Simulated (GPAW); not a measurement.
Records of electronic-structure calculations.

## A GW chain in GPAW: Li2HN (R3m)

The structure is trigonal, space group R3m (No. 160). The conventional cell has a = 3.603 Å, b = 3.603 Å, c = 9.097 Å, α = 90.00°, β = 90.00°, γ = 120.00°. Nearest to Li lie 1 H at 1.76 Å and 3 N at 2.09 Å. Nearest to Li lie 4 N at 2.07 to 2.29 Å and 3 H at 2.08 Å. Nearest to H lie 1 N at 1.03 Å and 4 Li at 1.76 to 2.08 Å. Nearest to N lie 1 H at 1.03 Å and 7 Li at 2.07 to 2.29 Å. Farther neighbours and most contacts between anions are not listed.

```xyz
4
Lattice="1.8016 1.0401 3.0323 -1.8016 1.0401 3.0323 0.0000 -2.0803 3.0323" Properties=species:S:1:pos:R:3 pbc="T T T"
Li    0.0000    0.0000    2.5673
Li    0.0000    0.0000    6.7977
H     0.0000    0.0000    0.8052
N     0.0000    0.0000    8.8698
```

```
method               : DFT, LDA, plane waves, PAW (and 1 further level or step)
program              : GPAW 26.7.0
settings of one run  : cutoff 600 eV, GPAW PAW setups 1.2.1 data release, 4×4×4 k-mesh, nbands 228
cost                 : 4 runs, 39 s in all on 4 MPI ranks of Arm Neoverse V2, shared host (the runs of this entry)
notes                : The cell and positions are those that the Materials Project relaxed with its own functionals (PBE, PBE+U or r2SCAN), kept fixed. Bands and cutoff are finite, so the gap is not at the basis limit. The miss can reach some tenths of an eV and take either sign; the mesh is an error of its own. The 4×4×4 mesh is coarse for this cell, which bears on the long-range parts of exchange and screening.
LDA gap              : 2.42 eV, direct
G0W0 gap on the mesh : 4.14 eV
GW settings          : 4×4×4 mesh, 101 bands, screening to 120 eV, Godby-Needs plasmon pole
known limits         : not at the basis limit; coarse k mesh
```

G0W0 moves the gap on the mesh from 2.42 eV to 4.14 eV (+1.72 eV), with Z of 0.77 and 0.82 at the edges. Only 1 of the mesh's irreducible points was corrected, so a valley elsewhere could overtake.

[Paths, hosts, dates, memory and timing lines, banners, echoed tables and standing remarks are left out of the program output.]

[Logs are printed without paths, hosts, clocks, repeated set-up lines and the standing remarks that a program may print on its own settings, such as how far it seeks lower states.]

[Runs of the session that timed out or met a known fault of the program may be left out.]

[Hosts, paths, dates, database ids (printed as entryN), source tags and the programs' standing remarks are cut or masked in the printed files.]
